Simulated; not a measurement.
# Collinear magnetic orders of CuWO4, part 2 of 2

Does CuWO4 prefer parallel or opposed moments?

Plane-wave spin-polarised DFT; first run at PBE with U = 6 eV on Cu d; each input names its own settings.

So far, largest site moment (μB): step 2 (order 1, typed as ferro ++) 0.706; step 4 (run 3 (antiferro q=(0,1/2,0) +−−+)) 0.700; step 5 (start 4: antiferro q=(1/2,0,0) +−−+) 0.703; step 6 (run 5 (antiferro q=(1/2,0,0) +−+−)) 0.699; step 7 (start 6: antiferro q=(0,1/2,0) +−−+) 0.700.

In doubt: couplings from runs with rigid moments are approximate, which bears on exchange couplings and what follows from them.

## 8. Start 7: antiferro +−

An open shell under U can end in several orbital states, so this order is run again from the occupation matrices of the lowest run so far.

Contents of input.yaml:

```yaml
crystal:
  lattice:
    - [4.6964, 0.0, 0.0]
    - [0.2074845662, 4.8691813598, 0.0]
    - [0.7315390857, 0.1347758051, 5.7810405412]
  atoms:
    - { symbol: Cu, position: [0.4962, 0.7638, 0.6621], spin: 1.0 }
    - { symbol: Cu, position: [0.5038, 0.2362, 0.3379], spin: -1.0 }
    - { symbol: W, position: [0.0166, 0.733, 0.1745] }
    - { symbol: W, position: [0.9834, 0.267, 0.8255] }
    - { symbol: O, position: [0.2481, 0.5829, 0.3556] }
    - { symbol: O, position: [0.7519, 0.4171, 0.6444] }
    - { symbol: O, position: [0.2243, 0.5676, 0.8769] }
    - { symbol: O, position: [0.7757, 0.4324, 0.1231] }
    - { symbol: O, position: [0.7293, 0.9044, 0.3859] }
    - { symbol: O, position: [0.2707, 0.0956, 0.6141] }
    - { symbol: O, position: [0.7845, 0.9488, 0.9036] }
    - { symbol: O, position: [0.2155, 0.0512, 0.0964] }
magnetization:
  spin_polarized: true
kpoints:
  mp_grid: { grid: [6, 6, 6] }
hamiltonian:
  xc: pbe
  hubbard:
    occupation_matrices:
      a0_more:
        matrix:
          - [0.9939, -0.0013, -0.0005, -0.0017, -0.0037]
          - [-0.0013, 0.9907, -0.0042, -0.0001, -0.0015]
          - [-0.0005, -0.0042, 0.9929, 0.0008, -0.0004]
          - [-0.0017, -0.0001, 0.0008, 0.9951, -0.0023]
          - [-0.0037, -0.0015, -0.0004, -0.0023, 0.9908]
      a0_less:
        matrix:
          - [0.8499, -0.1383, -0.0787, -0.0832, -0.2132]
          - [-0.1383, 0.8598, -0.0791, -0.0775, -0.2005]
          - [-0.0787, -0.0791, 0.9501, -0.0433, -0.1138]
          - [-0.0832, -0.0775, -0.0433, 0.9491, -0.1206]
          - [-0.2132, -0.2005, -0.1138, -0.1206, 0.6868]
      a1_more:
        matrix:
          - [0.9939, -0.0013, -0.0005, -0.0017, -0.0037]
          - [-0.0013, 0.9907, -0.0042, -0.0001, -0.0015]
          - [-0.0005, -0.0042, 0.9929, 0.0008, -0.0004]
          - [-0.0017, -0.0001, 0.0008, 0.9951, -0.0023]
          - [-0.0037, -0.0015, -0.0004, -0.0023, 0.9908]
      a1_less:
        matrix:
          - [0.8499, -0.1383, -0.0787, -0.0832, -0.2132]
          - [-0.1383, 0.8598, -0.0791, -0.0775, -0.2005]
          - [-0.0787, -0.0791, 0.9501, -0.0433, -0.1138]
          - [-0.0832, -0.0775, -0.0433, 0.9491, -0.1206]
          - [-0.2132, -0.2005, -0.1138, -0.1206, 0.6868]
    sites:
      - { site: 0, l: d, u_eff: 6.0, starting_ns: [{ spin: up, occupation_matrix: a0_more }, { spin: down, occupation_matrix: a0_less }] }
      - { site: 1, l: d, u_eff: 6.0, starting_ns: [{ spin: up, occupation_matrix: a1_less }, { spin: down, occupation_matrix: a1_more }] }
scf:
  occupations: { method: fermi_dirac, width: 0.02 }
  lower_state_search: "off"
checkpoint:
  write: ground.run
  compress: false
  write_wavefunctions: false
  write_every: 100000
```

Started as:

```
$ dft run input.yaml --threads 4 --pin off --max-ram 15360MiB --backend cpu --events-out ev --progress --plain --runs-dir out
```

Wall time 1.8 min (4 threads of Arm Neoverse V1, shared host); peak memory 1.8 GiB.

The run ends antiferromagnetic, with moments up to 0.699 μB, 1.07 meV an atom below the first run in free energy.

It ends on the same state as the earlier run of this order.

## 9. Start 8: antiferro q=(1/2,0,0) +−−+

The same order again, its shells started from the orbital state of the lowest run.

Contents of input.yaml:

```yaml
crystal:
  lattice:
    - [9.3928, 0.0, 0.0]
    - [0.2074845662, 4.8691813598, 0.0]
    - [0.7315390857, 0.1347758051, 5.7810405412]
  atoms:
    - { symbol: Cu, position: [0.2481, 0.7638, 0.6621], spin: 1.0 }
    - { symbol: Cu, position: [0.7481, 0.7638, 0.6621], spin: -1.0 }
    - { symbol: Cu, position: [0.2519, 0.2362, 0.3379], spin: -1.0 }
    - { symbol: Cu, position: [0.7519, 0.2362, 0.3379], spin: 1.0 }
    - { symbol: W, position: [0.0083, 0.733, 0.1745] }
    - { symbol: W, position: [0.5083, 0.733, 0.1745] }
    - { symbol: W, position: [0.4917, 0.267, 0.8255] }
    - { symbol: W, position: [0.9917, 0.267, 0.8255] }
    - { symbol: O, position: [0.12405, 0.5829, 0.3556] }
    - { symbol: O, position: [0.62405, 0.5829, 0.3556] }
    - { symbol: O, position: [0.37595, 0.4171, 0.6444] }
    - { symbol: O, position: [0.87595, 0.4171, 0.6444] }
    - { symbol: O, position: [0.11215, 0.5676, 0.8769] }
    - { symbol: O, position: [0.61215, 0.5676, 0.8769] }
    - { symbol: O, position: [0.38785, 0.4324, 0.1231] }
    - { symbol: O, position: [0.88785, 0.4324, 0.1231] }
    - { symbol: O, position: [0.36465, 0.9044, 0.3859] }
    - { symbol: O, position: [0.86465, 0.9044, 0.3859] }
    - { symbol: O, position: [0.13535, 0.0956, 0.6141] }
    - { symbol: O, position: [0.63535, 0.0956, 0.6141] }
    - { symbol: O, position: [0.39225, 0.9488, 0.9036] }
    - { symbol: O, position: [0.89225, 0.9488, 0.9036] }
    - { symbol: O, position: [0.10775, 0.0512, 0.0964] }
    - { symbol: O, position: [0.60775, 0.0512, 0.0964] }
magnetization:
  spin_polarized: true
kpoints:
  mp_grid: { grid: [3, 6, 6] }
hamiltonian:
  xc: pbe
  hubbard:
    occupation_matrices:
      a0_more:
        matrix:
          - [0.9939, -0.0013, -0.0005, -0.0017, -0.0037]
          - [-0.0013, 0.9907, -0.0042, -0.0001, -0.0015]
          - [-0.0005, -0.0042, 0.9929, 0.0008, -0.0004]
          - [-0.0017, -0.0001, 0.0008, 0.9951, -0.0023]
          - [-0.0037, -0.0015, -0.0004, -0.0023, 0.9908]
      a0_less:
        matrix:
          - [0.8499, -0.1383, -0.0787, -0.0832, -0.2132]
          - [-0.1383, 0.8598, -0.0791, -0.0775, -0.2005]
          - [-0.0787, -0.0791, 0.9501, -0.0433, -0.1138]
          - [-0.0832, -0.0775, -0.0433, 0.9491, -0.1206]
          - [-0.2132, -0.2005, -0.1138, -0.1206, 0.6868]
      a1_more:
        matrix:
          - [0.9939, -0.0013, -0.0005, -0.0017, -0.0037]
          - [-0.0013, 0.9907, -0.0042, -0.0001, -0.0015]
          - [-0.0005, -0.0042, 0.9929, 0.0008, -0.0004]
          - [-0.0017, -0.0001, 0.0008, 0.9951, -0.0023]
          - [-0.0037, -0.0015, -0.0004, -0.0023, 0.9908]
      a1_less:
        matrix:
          - [0.8499, -0.1383, -0.0787, -0.0832, -0.2132]
          - [-0.1383, 0.8598, -0.0791, -0.0775, -0.2005]
          - [-0.0787, -0.0791, 0.9501, -0.0433, -0.1138]
          - [-0.0832, -0.0775, -0.0433, 0.9491, -0.1206]
          - [-0.2132, -0.2005, -0.1138, -0.1206, 0.6868]
    sites:
      - { site: 0, l: d, u_eff: 6.0, starting_ns: [{ spin: up, occupation_matrix: a0_more }, { spin: down, occupation_matrix: a0_less }] }
      - { site: 1, l: d, u_eff: 6.0, starting_ns: [{ spin: up, occupation_matrix: a0_less }, { spin: down, occupation_matrix: a0_more }] }
      - { site: 2, l: d, u_eff: 6.0, starting_ns: [{ spin: up, occupation_matrix: a1_less }, { spin: down, occupation_matrix: a1_more }] }
      - { site: 3, l: d, u_eff: 6.0, starting_ns: [{ spin: up, occupation_matrix: a1_more }, { spin: down, occupation_matrix: a1_less }] }
scf:
  occupations: { method: fermi_dirac, width: 0.02 }
  lower_state_search: "off"
checkpoint:
  write: ground.run
  compress: false
  write_wavefunctions: false
  write_every: 100000
```

Run time: 81 s. Hardware: 4 threads; peak memory 3.3 GiB; 5.3 min of CPU time.

The run ends antiferromagnetic, with moments up to 0.703 μB.

It ends on the same state as the earlier run of this order.

## 10. Run 9 (ferro ++)

The same order again, its shells started from the orbital state of the lowest run.

Contents of input.yaml:

```yaml
crystal:
  lattice:
    - [4.6964, 0.0, 0.0]
    - [0.2074845662, 4.8691813598, 0.0]
    - [0.7315390857, 0.1347758051, 5.7810405412]
  atoms:
    - { symbol: Cu, position: [0.4962, 0.7638, 0.6621], spin: 1.0 }
    - { symbol: Cu, position: [0.5038, 0.2362, 0.3379], spin: 1.0 }
    - { symbol: W, position: [0.0166, 0.733, 0.1745] }
    - { symbol: W, position: [0.9834, 0.267, 0.8255] }
    - { symbol: O, position: [0.2481, 0.5829, 0.3556] }
    - { symbol: O, position: [0.7519, 0.4171, 0.6444] }
    - { symbol: O, position: [0.2243, 0.5676, 0.8769] }
    - { symbol: O, position: [0.7757, 0.4324, 0.1231] }
    - { symbol: O, position: [0.7293, 0.9044, 0.3859] }
    - { symbol: O, position: [0.2707, 0.0956, 0.6141] }
    - { symbol: O, position: [0.7845, 0.9488, 0.9036] }
    - { symbol: O, position: [0.2155, 0.0512, 0.0964] }
magnetization:
  spin_polarized: true
kpoints:
  mp_grid: { grid: [6, 6, 6] }
hamiltonian:
  xc: pbe
  hubbard:
    occupation_matrices:
      a0_more:
        matrix:
          - [0.9939, -0.0013, -0.0005, -0.0017, -0.0037]
          - [-0.0013, 0.9907, -0.0042, -0.0001, -0.0015]
          - [-0.0005, -0.0042, 0.9929, 0.0008, -0.0004]
          - [-0.0017, -0.0001, 0.0008, 0.9951, -0.0023]
          - [-0.0037, -0.0015, -0.0004, -0.0023, 0.9908]
      a0_less:
        matrix:
          - [0.8499, -0.1383, -0.0787, -0.0832, -0.2132]
          - [-0.1383, 0.8598, -0.0791, -0.0775, -0.2005]
          - [-0.0787, -0.0791, 0.9501, -0.0433, -0.1138]
          - [-0.0832, -0.0775, -0.0433, 0.9491, -0.1206]
          - [-0.2132, -0.2005, -0.1138, -0.1206, 0.6868]
      a1_more:
        matrix:
          - [0.9939, -0.0013, -0.0005, -0.0017, -0.0037]
          - [-0.0013, 0.9907, -0.0042, -0.0001, -0.0015]
          - [-0.0005, -0.0042, 0.9929, 0.0008, -0.0004]
          - [-0.0017, -0.0001, 0.0008, 0.9951, -0.0023]
          - [-0.0037, -0.0015, -0.0004, -0.0023, 0.9908]
      a1_less:
        matrix:
          - [0.8499, -0.1383, -0.0787, -0.0832, -0.2132]
          - [-0.1383, 0.8598, -0.0791, -0.0775, -0.2005]
          - [-0.0787, -0.0791, 0.9501, -0.0433, -0.1138]
          - [-0.0832, -0.0775, -0.0433, 0.9491, -0.1206]
          - [-0.2132, -0.2005, -0.1138, -0.1206, 0.6868]
    sites:
      - { site: 0, l: d, u_eff: 6.0, starting_ns: [{ spin: up, occupation_matrix: a0_more }, { spin: down, occupation_matrix: a0_less }] }
      - { site: 1, l: d, u_eff: 6.0, starting_ns: [{ spin: up, occupation_matrix: a1_more }, { spin: down, occupation_matrix: a1_less }] }
scf:
  occupations: { method: fermi_dirac, width: 0.02 }
  lower_state_search: "off"
checkpoint:
  write: ground.run
  compress: false
  write_wavefunctions: false
  write_every: 100000
```

Elapsed: 60 s, on 4 threads; peak memory 1.8 GiB; 3.9 min of CPU time.

The run ends ferromagnetic, with moments up to 0.706 μB.

It ends on the same state as the earlier run of this order.

## 11. Ranking

Lowest of the starts tried; no proof of the ground state. Ranking, by row:

```tsv
typed order	final state	order kept	energy over the lowest (meV an atom)	energy (meV a magnetic atom)	largest moment (μB)	net moment (μB a cell)	atoms
antiferro q=(1/2,0,0) +-+-	antiferromagnetic	yes	0	0	0.699	0	24
antiferro q=(0,1/2,0) +--+	antiferromagnetic	yes	0.206	1.236	0.7	0	24
antiferro +-	antiferromagnetic	yes	0.473	2.838	0.699	0	12
antiferro q=(1/2,0,0) +--+	antiferromagnetic	yes	1.52	9.122	0.703	0	24
ferro ++	ferromagnetic	yes	1.539	9.234	0.706	2	12
```

## 12. Against a Heisenberg model

Couplings from a run on the lowest state (rigid moments), the nearest shells, then any above a tenth of the largest J:

```tsv
pair	distance (Å)	mean J (meV)	range within the shell (meV)
Cu–Cu	2.94	-1.04	0
Cu–Cu	3.23	0.00378	0
Cu–Cu	4.62	-7.9e-4	0
Cu–Cu	4.65	-0.0452	0
Cu–Cu	4.70	-0.0762	0
Cu–Cu	4.87	-0.173	0
Cu–Cu	5.44	-1.96	0
Cu–Cu	5.45	0.0144	0
Cu–Cu	6.30	-1.93	0
Cu–Cu	7.01	-0.371	0
```

With E = −Σ J e·e over ordered pairs, summed pair by pair out to 11.60 Å, the orders cost (meV a magnetic atom):

```tsv
typed order	self-consistent	from the couplings
antiferro q=(1/2,0,0) +-+-	0.0	0.0
antiferro q=(0,1/2,0) +--+	1.2	1.4
antiferro +-	2.8	-0.1
antiferro q=(1/2,0,0) +--+	9.1	6.2
ferro ++	9.2	10.5
```

## 13. Results

```json
{
 "lowest state found": "antiferromagnetic (typed antiferro q=(1/2,0,0) +−+−)",
 "largest site moment in that state": "0.699 μB",
 "net moment a cell in that state": "0 μB",
 "next state": "antiferromagnetic, 1.24 meV a magnetic atom higher"
}
```

What this shows: Of the runs that finished, the antiferromagnetic state from the start «antiferro q=(1/2,0,0) +−+−» lies lowest, with moments up to 0.699 μB, 1.2 meV a magnetic atom below the next, another antiferromagnetic state. The two lowest states lie so close that the mesh, the functional or spin–orbit coupling could swap them. The moments on Cu change by no more than 2 % between the orders, so they keep their size. A coupling run on the lowest state with moments reads a negative rotation (-8.5 meV a cell at q = (0.00, -0.50, 0.00) of its cell, a point of a coarse mesh), so another order, collinear or not, may lie lower; for orders in the ranking the self-consistent energies outweigh this reading. The couplings rank the orders otherwise than the self-consistent runs; why was not tested.

**Limits.** Only 5 distinct end states were reached, which is no proof of the ground state: further patterns and wavevectors are not in the ranking. The cell is a database entry; whether it is the phase that this substance takes at low temperature was not checked, so the results belong to this structure alone. The program's own search for lower states was off in the run that this rests on.

[Logs and program files are shortened in this print: banners, set-up blocks, solver, clock and traceback lines can be left out without a mark of their own.]

[Logs are printed without paths, hosts, clocks, repeated set-up lines and the standing remarks that a program may print on its own settings, such as how far it seeks lower states.]

[Hosts, paths, dates, database ids (printed as entryN), source tags and the programs' standing remarks are cut or masked in the printed files.]

[Where a cell is said to come from a database of computed structures, the database is the Materials Project.]
